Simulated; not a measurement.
## 7Li NMR of paramagnetic LiCrSi2O6

Aim: the shifts that the unpaired electrons of Cr give to the NMR lines of 7Li, 29Si and 17O in LiCrSi2O6 at 320 K.

Main program and level: unnamed code; DFT, PBEsol+U, plane-wave PAW, default files (PAW set soft_2), collinear spin, scalar-relativistic.

### Step 1. Set-up

It takes space group C2/c (No. 15, monoclinic). The conventional cell has a = 9.570 Å, b = 8.582 Å, c = 5.268 Å, α = 90.00°, β = 110.18°, γ = 90.00°. Nearest to Cr lie 6 O at 1.93 to 2.05 Å. Si has 4 O at 1.60 to 1.65 Å nearest. Nearest to O lie 2 Si at 1.63 Å and 1 Li at 2.52 Å. O has 1 Si at 1.60 Å and 1 Cr at 1.93 Å and 1 Li at 2.13 Å nearest. Nearest to O lie 1 Si at 1.65 Å and 2 Cr at 2.00 to 2.05 Å and 1 Li at 2.04 Å. Nearest to Li lie 6 O at 2.04 to 2.52 Å. Farther neighbours and most contacts between anions are not listed.

The cell is an entry of the Crystallography Open Database; it need not be the form that is stable at ambient conditions. The atoms were relaxed beforehand at this level of theory at fixed cell, with all moments parallel.

### Step 2. Saturated spin state

With all Cr moments parallel, the spin density at each nucleus is that of the fully magnetised paramagnet. A Hubbard U holds the open shell closer to the ion than the plain functional does, which changes how much spin reaches the ligands.

Input file input.yaml:

```yaml
crystal:
  lattice:
    - [4.785, -4.291, 0.0]
    - [4.785, 4.291, 0.0]
    - [-1.8173050265, 0.0, 4.9446159043]
  atoms:
    - { symbol: Cr, position: [0.9091733524, 0.0908266476, 0.25], spin: 3.0 }
    - { symbol: Cr, position: [0.0908266476, 0.9091733524, 0.75], spin: 3.0 }
    - { symbol: Si, position: [0.3910605165, 0.206321578, 0.2614453303] }
    - { symbol: Si, position: [0.793678422, 0.6089394835, 0.2385546697] }
    - { symbol: Si, position: [0.6089394835, 0.793678422, 0.7385546697] }
    - { symbol: Si, position: [0.206321578, 0.3910605165, 0.7614453303] }
    - { symbol: O, position: [0.3631813555, 0.3549223507, 0.0459061119] }
    - { symbol: O, position: [0.6450776493, 0.6368186445, 0.4540938881] }
    - { symbol: O, position: [0.6368186445, 0.6450776493, 0.9540938881] }
    - { symbol: O, position: [0.3549223507, 0.3631813555, 0.5459061119] }
    - { symbol: O, position: [0.631551811, 0.1050367323, 0.332714152] }
    - { symbol: O, position: [0.8949632677, 0.368448189, 0.167285848] }
    - { symbol: O, position: [0.368448189, 0.8949632677, 0.667285848] }
    - { symbol: O, position: [0.1050367323, 0.631551811, 0.832714152] }
    - { symbol: O, position: [0.2007118395, 0.0290651353, 0.1470082494] }
    - { symbol: O, position: [0.9709348647, 0.7992881605, 0.3529917506] }
    - { symbol: O, position: [0.7992881605, 0.9709348647, 0.8529917506] }
    - { symbol: O, position: [0.0290651353, 0.2007118395, 0.6470082494] }
    - { symbol: Li, position: [0.2605619732, 0.7394380268, 0.25] }
    - { symbol: Li, position: [0.7394380268, 0.2605619732, 0.75] }
magnetization:
  spin_polarized: true
kpoints:
  mp_grid: { grid: [4, 4, 4] }
scf:
  lower_state_search: "off"
  occupations: { method: fermi_dirac, width: 0.02 }
hamiltonian:
  xc: pbesol
  hubbard: [{ species: Cr, l: d, u_eff: 3.7 }]
output:
  efg:
    contact_densities: true
    quadrupole_moments_barn: { Cr: -0.15, O: -0.02558, Li: -0.0401 }
  forces: false
  write_density: true
  write_potential: true
  elf: true
  volumetric_format: npy
```

Command:

```bash
dft run input.yaml --threads 8 --pin off --max-ram 16384MiB --backend cpu --events-out ev --progress --plain --runs-dir out
```

Numbers of over 12 decimals in the logs are rounded to 6 here.

What it wrote:

```text
[a pick of lines, long numbers rounded; other set-up, energy and force rows are left out]
Functional definition: PBEsol
Crystal: 20 atoms, lattice volume = 203.050 Å³
Basis set: ecut = 420 eV, 3949 PW (Γ)
Symmetry: 4 space group operations
Magnetic group: BNS 15.85 (UNI 92), of the structure as read, at distance tolerance 5.9e-5 Å
k-points: 24 of 64
Functional: x = pbesol(κ = 0.804, μ = 0.123457), c = pbesol(β = 0.046)
SCF iter   1: F=—  HF=-16340.750959 eV  |F-HF|=—  |Δ(HF+E_count)|=         —  Δρ=7.16e-2 (↑7.16e-2 ↓4.53e-2)  dr2=2.68e1  dr2_m=2.10e0  M=6.000 μB ∫|m|=7.483 μB  β_m=0.30  ethr=3.10e-3  ⟨swp⟩=6.3  Hψ=16669  notcnv=0  defer=42
preconditioner: auto → Resta (q_TF=auto, 2.506 Å⁻¹)  ε∞=4.1  [insulator: Δε(μ)=0.479 eV  Ē_g=14.864 eV  σ=0.020 eV  W_gap=1.00  n_scr=52 (ndim 8)  ℏωp=26.3 eV  f_vac=0.000  D(μ)=0.00/eV (n_scr^D=0)  ε∞_Penn≈4.1]
SCF iter   2: F=—  HF=-16336.904447 eV  |F-HF|=—  |Δ(HF+E_count)|=    3.85e0  Δρ=3.53e-2 (↑3.53e-2 ↓3.17e-2)  dr2=8.07e0  dr2_m=6.00e-1  M=6.000 μB ∫|m|=7.024 μB  β_m=0.30  ethr=3.10e-3  ⟨swp⟩=2.8  Hψ=8583  notcnv=0  defer=729
SCF iter   3: F=—  HF=-16335.950479 eV  |F-HF|=—  |Δ(HF+E_count)|=   9.54e-1  Δρ=2.03e-2 (↑2.03e-2 ↓1.80e-2)  dr2=1.51e0  dr2_m=2.52e-1  M=6.000 μB ∫|m|=6.902 μB  β_m=0.30  ethr=3.10e-3  ⟨swp⟩=2.2  Hψ=6102  notcnv=0  defer=729
SCF iter   4: F=—  HF=-16336.261838 eV  |F-HF|=—  |Δ(HF+E_count)|=   3.11e-1  Δρ=1.42e-2 (↑1.42e-2 ↓1.36e-2)  dr2=8.73e-1  dr2_m=1.12e-1  M=6.000 μB ∫|m|=6.803 μB  β_m=0.65  ethr=1.24e-3  ⟨swp⟩=2.0  Hψ=5001  notcnv=0  defer=727
SCF iter   5: F=—  HF=-16336.734949 eV  |F-HF|=—  |Δ(HF+E_count)|=   4.73e-1  Δρ=5.99e-3 (↑5.99e-3 ↓5.71e-3)  dr2=2.09e-1  dr2_m=3.13e-3  M=6.000 μB ∫|m|=6.586 μB  β_m=0.56  ethr=7.16e-4  ⟨swp⟩=2.5  Hψ=6471  notcnv=0  defer=754
SCF iter   6: F=—  HF=-16336.690040 eV  |F-HF|=—  |Δ(HF+E_count)|=   4.49e-2  Δρ=2.29e-3 (↑2.29e-3 ↓1.32e-3)  dr2=1.59e-2  dr2_m=4.08e-3  M=6.000 μB ∫|m|=6.520 μB  β_m=0.71  ethr=1.71e-4  ⟨swp⟩=2.6  Hψ=7862  notcnv=0  defer=756
SCF iter   7: F=—  HF=-16336.693981 eV  |F-HF|=—  |Δ(HF+E_count)|=   3.94e-3  Δρ=8.13e-4 (↑5.26e-4 ↓8.13e-4)  dr2=2.37e-3  dr2_m=3.01e-4  M=6.000 μB ∫|m|=6.486 μB  β_m=0.82  ethr=1.30e-5  ⟨swp⟩=2.0  Hψ=5086  notcnv=0  defer=756
SCF iter   8: F=—  HF=-16336.694740 eV  |F-HF|=—  |Δ(HF+E_count)|=   7.60e-4  Δρ=3.86e-4 (↑3.86e-4 ↓3.55e-4)  dr2=8.86e-4  dr2_m=1.01e-5  M=6.000 μB ∫|m|=6.470 μB  β_m=0.72  ethr=1.95e-6  ⟨swp⟩=2.0  Hψ=6065  notcnv=0  defer=756
SCF iter   9: F=—  HF=-16336.694584 eV  |F-HF|=—  |Δ(HF+E_count)|=   1.56e-4  Δρ=5.59e-5 (↑5.59e-5 ↓4.54e-5)  dr2=1.74e-5  dr2_m=7.48e-7  M=6.000 μB ∫|m|=6.465 μB  β_m=0.86  ethr=7.26e-7  ⟨swp⟩=2.0  Hψ=5715  notcnv=0  defer=756
SCF iter  10: F=—  HF=-16336.694567 eV  |F-HF|=—  |Δ(HF+E_count)|=   1.70e-5  Δρ=3.50e-5 (↑3.50e-5 ↓3.16e-5)  dr2=7.78e-6  dr2_m=5.36e-8  M=6.000 μB ∫|m|=6.465 μB  β_m=0.88  ethr=1.43e-8  ⟨swp⟩=2.0  Hψ=5590  notcnv=0  defer=756
SCF iter  11: F=—  HF=-16336.694568 eV  |F-HF|=—  |Δ(HF+E_count)|=   3.93e-7  Δρ=2.05e-5 (↑2.05e-5 ↓1.99e-5)  dr2=2.47e-6  dr2_m=1.89e-8  M=6.000 μB ∫|m|=6.465 μB  β_m=0.79  ethr=6.37e-9  ⟨swp⟩=2.1  Hψ=5378  notcnv=0  defer=756
SCF iter  12: F=—  HF=-16336.694567 eV  |F-HF|=—  |Δ(HF+E_count)|=   1.94e-7  Δρ=5.76e-6 (↑5.76e-6 ↓2.72e-6)  dr2=1.23e-7  dr2_m=7.17e-9  M=6.000 μB ∫|m|=6.465 μB  β_m=0.90  ethr=2.02e-9  ⟨swp⟩=2.0  Hψ=5340  notcnv=0  defer=756
SCF iter  13: F=-16336.694567 eV  HF=-16336.694567 eV  |F-HF|=3.07e-9  |Δ(HF+E_count)|=   6.27e-8  Δρ=1.00e-6 (↑1.00e-6 ↓5.74e-7)  dr2=2.51e-9  dr2_m=5.03e-10  M=6.000 μB ∫|m|=6.465 μB  ethr=8.20e-11  ⟨swp⟩=11.1  Hψ=17176  notcnv=0
SCF 1 converged in 13 iterations: F = -16336.694567 eV  dr2 = 2.51e-9
SCF converged after 13 iterations
Magnetization: 6.0000 μB (64.0000 up, 58.0000 down)
Absolute magnetization: 6.4783 μB (∫|ρ↑−ρ↓|, with the PAW one-centre terms)
Per-site moments (μB) at R_I (Å): [(2.414180, 0.796199), (2.414180, 0.796199), (0.00216231, 0.660375), (0.00216231, 0.660375), (0.00216231, 0.660375), (0.00216231, 0.660375), (0.000106386, 0.671369), (0.000106386, 0.671369), (0.000106386, 0.671369), (0.000106386, 0.671369), (-0.00269535, 0.660375), (-0.00269535, 0.660375), (-0.00269535, 0.660375), (-0.00269535, 0.660375), (-0.022249, 0.681439), (-0.022249, 0.681439), (-0.022249, 0.681439), (-0.022249, 0.681439), (0.00143343, 0.841705), (0.00143343, 0.841705)]
Free energy (F): -16336.694567 eV
Fermi energy:    7.881904 eV
--- PAW observables at the nuclei: V_zz in 10²¹ V/m², potentials from the cell's mean, atoms counted from 1 ---
  atom   1  Cr V_zz =    +1.020608   η = 0.3279   by run symmetry: allowed   C_q = -3.7017 MHz
            electrostatic potential = -2855.040001 V   contact ρ = 76139.377257 e/Å³   contact ρ_s (e/Å³): all electrons -2.499032, valence +3.241637
  atom   2  Cr V_zz =    +1.020608   η = 0.3279   by run symmetry: allowed   C_q = -3.7017 MHz
            electrostatic potential = -2855.040001 V   contact ρ = 76139.377257 e/Å³   contact ρ_s (e/Å³): all electrons -2.499032, valence +3.241637
  atom   3  Si V_zz =    -2.504100   η = 0.3236   by run symmetry: allowed
            electrostatic potential = -1358.236153 V   contact ρ = 12753.063626 e/Å³   contact ρ_s (e/Å³): all electrons +0.172751, valence +0.173646
  atom   4  Si V_zz =    -2.504100   η = 0.3236   by run symmetry: allowed
            electrostatic potential = -1358.236153 V   contact ρ = 12753.063626 e/Å³   contact ρ_s (e/Å³): all electrons +0.172751, valence +0.173646
  atom   5  Si V_zz =    -2.504100   η = 0.3236   by run symmetry: allowed
            electrostatic potential = -1358.236153 V   contact ρ = 12753.063626 e/Å³   contact ρ_s (e/Å³): all electrons +0.172751, valence +0.173646
  atom   6  Si V_zz =    -2.504100   η = 0.3236   by run symmetry: allowed
            electrostatic potential = -1358.236153 V   contact ρ = 12753.063626 e/Å³   contact ρ_s (e/Å³): all electrons +0.172751, valence +0.173646
  atom   7  O  V_zz =    +8.361278   η = 0.1370   by run symmetry: allowed   C_q = -5.1716 MHz
            electrostatic potential = -621.677769 V   contact ρ = 2140.468961 e/Å³   contact ρ_s (e/Å³): all electrons +0.035619, valence +0.034676
  atom   8  O  V_zz =    +8.361278   η = 0.1370   by run symmetry: allowed   C_q = -5.1716 MHz
            electrostatic potential = -621.677769 V   contact ρ = 2140.468961 e/Å³   contact ρ_s (e/Å³): all electrons +0.035619, valence +0.034676
  atom   9  O  V_zz =    +8.361278   η = 0.1370   by run symmetry: allowed   C_q = -5.1716 MHz
            electrostatic potential = -621.677769 V   contact ρ = 2140.468961 e/Å³   contact ρ_s (e/Å³): all electrons +0.035619, valence +0.034676
  atom  10  O  V_zz =    +8.361278   η = 0.1370   by run symmetry: allowed   C_q = -5.1716 MHz
            electrostatic potential = -621.677769 V   contact ρ = 2140.468961 e/Å³   contact ρ_s (e/Å³): all electrons +0.035619, valence +0.034676
  atom  11  O  V_zz =    +7.028661   η = 0.2060   by run symmetry: allowed   C_q = -4.3474 MHz
            electrostatic potential = -622.398739 V   contact ρ = 2141.616959 e/Å³   contact ρ_s (e/Å³): all electrons -0.166914, valence -0.165064
  atom  12  O  V_zz =    +7.028661   η = 0.2060   by run symmetry: allowed   C_q = -4.3474 MHz
            electrostatic potential = -622.398739 V   contact ρ = 2141.616959 e/Å³   contact ρ_s (e/Å³): all electrons -0.166914, valence -0.165064
  atom  13  O  V_zz =    +7.028661   η = 0.2060   by run symmetry: allowed   C_q = -4.3474 MHz
            electrostatic potential = -622.398739 V   contact ρ = 2141.616959 e/Å³   contact ρ_s (e/Å³): all electrons -0.166914, valence -0.165064
  atom  14  O  V_zz =    +7.028661   η = 0.2060   by run symmetry: allowed   C_q = -4.3474 MHz
            electrostatic potential = -622.398739 V   contact ρ = 2141.616959 e/Å³   contact ρ_s (e/Å³): all electrons -0.166914, valence -0.165064
  atom  15  O  V_zz =    -5.700437   η = 0.7711   by run symmetry: allowed   C_q = +3.5258 MHz
            electrostatic potential = -621.551482 V   contact ρ = 2141.493958 e/Å³   contact ρ_s (e/Å³): all electrons -0.207512, valence -0.245075
  atom  16  O  V_zz =    -5.700437   η = 0.7711   by run symmetry: allowed   C_q = +3.5258 MHz
            electrostatic potential = -621.551482 V   contact ρ = 2141.493958 e/Å³   contact ρ_s (e/Å³): all electrons -0.207512, valence -0.245075
  atom  17  O  V_zz =    -5.700437   η = 0.7711   by run symmetry: allowed   C_q = +3.5258 MHz
            electrostatic potential = -621.551482 V   contact ρ = 2141.493958 e/Å³   contact ρ_s (e/Å³): all electrons -0.207512, valence -0.245075
  atom  18  O  V_zz =    -5.700437   η = 0.7711   by run symmetry: allowed   C_q = +3.5258 MHz
            electrostatic potential = -621.551482 V   contact ρ = 2141.493958 e/Å³   contact ρ_s (e/Å³): all electrons -0.207512, valence -0.245075
  atom  19  Li V_zz =    -0.117400   η = 0.2974   by run symmetry: allowed   C_q = +0.1138 MHz
            electrostatic potential = -169.900178 V   contact ρ = 92.879219 e/Å³   contact ρ_s (e/Å³): all electrons +0.021713, valence +0.021411
  atom  20  Li V_zz =    -0.117400   η = 0.2974   by run symmetry: allowed   C_q = +0.1138 MHz
            electrostatic potential = -169.900178 V   contact ρ = 92.879219 e/Å³   contact ρ_s (e/Å³): all electrons +0.021713, valence +0.021411
--- Band table (eV; the first three rows and the last of 48) ---
  k-point 0 ↑: bands = ["-65.6523", "-65.6455", "-37.1637", "-37.1004", "-37.0831", "-37.0733", "-37.0695", "-37.0539", "-36.3599", "-36.3596", "-13.5807", "-13.1078", "-11.8653", "-11.8134", "-11.7973", "-11.7108", "-11.6745", "-11.2815", "-10.9291", "-10.8566", "-10.6614", "-10.6249", "-2.4870", "-2.4486", "-1.0656", "0.2672", "0.3290", "0.3648", "0.4554", "0.6636", "0.6861", "0.9141", "1.4261", "1.5168", "1.9198", [...]
  k-point 1 ↑: bands = ["-65.6512", "-65.6465", "-37.1569", "-37.1144", "-37.0826", "-37.0750", "-37.0616", "-37.0535", "-36.3598", "-36.3595", "-13.4031", "-12.9923", "-12.2861", "-12.1974", "-11.7724", "-11.5214", "-11.4806", "-11.3087", "-10.8482", "-10.8324", "-10.6966", "-10.6416", "-2.1603", "-2.0529", "-1.0020", "-0.3256", "0.1461", "0.1559", "0.5604", "0.7021", "0.8220", "1.1012", "1.4011", "1.4684", "1.9266" [...]
  k-point 2 ↑: bands = ["-65.6489", "-65.6489", "-37.1382", "-37.1382", "-37.0789", "-37.0789", "-37.0548", "-37.0548", "-36.3595", "-36.3595", "-12.9186", "-12.9186", "-12.6638", "-12.6638", "-11.5774", "-11.5774", "-11.3851", "-11.3851", "-10.7607", "-10.7607", "-10.7226", "-10.7226", "-1.4415", "-1.4415", "-1.1509", "-1.1509", "0.1373", "0.1373", "0.3874", "0.3874", "1.1039", "1.1039", "1.6559", "1.6559", "1.9971" [...]
  k-point 23 ↓: bands = ["-62.6093", "-62.6093", "-36.3556", "-36.3556", "-34.1885", "-34.1885", "-34.0907", "-34.0907", "-34.0610", "-34.0610", "-12.8207", "-12.8207", "-12.7036", "-12.7036", "-11.5904", "-11.5904", "-11.3735", "-11.3735", "-10.8789", "-10.8789", "-10.6213", "-10.6213", "-1.2273", "-1.2273", "-1.0082", "-1.0082", "0.6576", "0.6576", "0.7142", "0.7142", "1.7022", "1.7022", "1.8510", "1.8510", "2.0793 [...]
Occupation matrices written to <dir>
```

Wall time 13 s (8 threads of Arm Neoverse V1, shared host); peak memory 1.6 GiB; 99 s of CPU time.

The cell holds 6.00 μB on 2 Cr, so S = 1.50. The contact field is B = (2μ₀/3) μB ρ_s, 7.769 T for 1 e/Å³, and A_iso = γB/(2πS) sums over all ions. The valence part leaves out the polarisation of the shells that the files keep in the core (H has none; for Li and Na most or all inner electrons count as valence):

| site | atom | atoms in cell | links to Cr | field (T) | valence part (T) | A_iso (MHz) |
| --- | --- | --- | --- | --- | --- | --- |
| Li | 19 | 2 | 3 Cr through links of 95° (6) | 0.169 | 0.166 | 1.86 |
| Si | 3 | 4 | 3 Cr through links of 121° (2) and 142° (1) | 1.34 | 1.35 | -7.57 |
| O(1) | 7 | 4 | no Cr within 3.2 Å | 0.277 | 0.269 | -1.07 |
| O(2) | 11 | 4 | bonded to 1 Cr at 1.93 Å | -1.30 | -1.28 | 4.99 |
| O(3) | 15 | 4 | bonded to 2 Cr at 2.00 to 2.05 Å | -1.61 | -1.90 | 6.21 |

Spin density in the ab plane of the conventional cell at fractional z = 0.239, with atoms of Cr and Si and Li within 0.2 Å of it.

Values in e/Å³, 13 rows by 16 columns, each cell a mean:
```
1.6 0.2 0.0 0.0 0.0 0.0 0.0 0.0 0.0 0.0 0.0 0.0 0.0 0.0 0.1 1.2
1.9 0.2 0.0 0.0 0.0 0.0 0.0 0.0 0.0 0.0 0.0 0.0 0.0 0.0 0.2 1.5
0.2 0.0 0.0 0.0 0.0 0.0 0.0 0.0 0.0 0.0 0.0 0.0 0.0 0.0 0.0 0.1
0.0 0.0 0.0 0.0 0.0 0.0 0.0 0.0 0.0 0.0 0.0 0.0 0.0 0.0 0.0 0.0
0.0 0.0 0.0 0.0 0.0 0.0 0.0 0.0 0.0 0.0 0.0 0.0 0.0 0.0 0.0 0.0
0.0 0.0 0.0 0.0 0.0 0.0 0.0 0.0 0.0 0.0 0.0 0.0 0.0 0.0 0.0 0.0
0.0 0.0 0.0 0.0 0.0 0.0 0.0 0.4 0.5 0.0 0.0 0.0 0.0 0.0 0.0 0.0
0.0 0.0 0.0 0.0 0.0 0.0 0.2 2.0 2.6 0.4 0.0 0.0 0.0 0.0 0.0 0.0
0.0 0.0 0.0 0.0 0.0 0.0 0.0 0.5 0.6 0.0 0.0 0.0 0.0 0.0 0.0 0.0
0.0 0.0 0.0 0.0 0.0 0.0 0.0 0.0 0.0 0.0 0.0 0.0 0.0 0.0 0.0 0.0
0.0 0.0 0.0 0.0 0.0 0.0 0.0 0.0 0.0 0.0 0.0 0.0 0.0 0.0 0.0 0.0
0.0 0.0 0.0 0.0 0.0 0.0 0.0 0.0 0.0 0.0 0.0 0.0 0.0 0.0 0.0 0.0
0.1 0.0 0.0 0.0 0.0 0.0 0.0 0.0 0.0 0.0 0.0 0.0 0.0 0.0 0.0 0.1
```
Columns run along a (9.6 Å), rows up along b (8.6 Å), edges of the conventional cell, whose origin can differ from the input's. Atoms in or near the plane, at fractional coordinates: Cr at (0.00, 0.91), Cr at (0.50, 0.41), Si at (0.20, 0.59), Si at (0.70, 0.09), Si at (0.30, 0.09), Si at (0.80, 0.59), Li at (0.00, 0.26), Li at (0.50, 0.76).

[end of part 1 of 2]

[Logs are printed without paths, hosts, clocks, repeated set-up lines and the standing remarks that a program may print on its own settings, such as how far it seeks lower states.]

[Hosts, paths, dates, database ids (printed as entryN), source tags and the programs' standing remarks are cut or masked in the printed files.]
